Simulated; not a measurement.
# CaSe (Fm-3m): birefringence under uniaxial strain

Cubic CaSe (Fm-3m) is strained along the cube axis z = [001] with x and y held fixed, and the static electronic response is computed along x and z.

Cell: a, b, c = 4.180, 4.180, 4.180 Å (primitive vectors), 2 atoms.

Method: PBEsol, independent particles, k-mesh 8×8×8 with interpolation inside its cells, Gaussian parameter 0.1 eV.

Launch of the response step: `dft run input.yaml --threads 4 --pin off --max-ram 8192MiB --backend cpu --events-out ev --progress --plain --runs-dir out`. The series took 50 s in all, on 4 threads of AMD EPYC 7B13 (Zen 3), with other jobs on the host.

| strain along z (%) | ε∞ along x | ε∞ along z | ε_z − ε_x |
| --- | --- | --- | --- |
| -2.0 | ? | ? | ? |
| -1.0 | 6.3380 | 6.3625 | +0.0245 |
| +0.0 | 6.3185 | 6.3185 | +0.0000 |
| +1.0 | 6.3000 | 6.2785 | -0.0215 |
| +2.0 | 6.2822 | 6.2421 | -0.0401 |
| +3.0 | 6.2652 | 6.2091 | -0.0561 |

To first order the splitting is linear in the strain, ε_z − ε_x = −ε² (p₁₁ − p₁₂) · strain.

Working, on the rows shown:

| x = strain | y = ε_z − ε_x |
| --- | --- |
| -0.01 | 0.0245 |
| 0 | 0 |
| 0.01 | -0.0215 |
| 0.02 | -0.0401 |
| 0.03 | -0.0561 |

Means: x̄ = 0.01, ȳ = -0.01864. Σ(x − x̄)(y − ȳ) = -0.002013, Σ(x − x̄)² = 0.001. Slope = -0.002013 / 0.001 = -2.013; intercept = ȳ − slope · x̄ = 0.00149. The line misses the rows shown by at most 0.0029.

Question: Fill in the last column of the withheld row.

Answer: At x = -0.02 the line gives y = 0.04175. The run gave +0.0522, so the extrapolation is off by 0.01, 10 % of the range in the table. Beyond its data the fit drifts from the curve.

Between the rows on either side of x = 0 the slope is (-0.0215 − 0.0245) / (0.01 − (-0.01)) = -2.3. So p₁₁ − p₁₂ = +2.30 / 6.32² = +0.058, and 1 % of strain gives n_z − n_x = -0.0046. These are long-wavelength values at fixed fractional positions; over small gaps they hang strongly on the gap. The cell comes from an older database entry, whose edges can be off by a per cent or so. Excitons are left out and so are local fields; PBEsol gaps are as a rule too small. Spin-orbit coupling is left out.
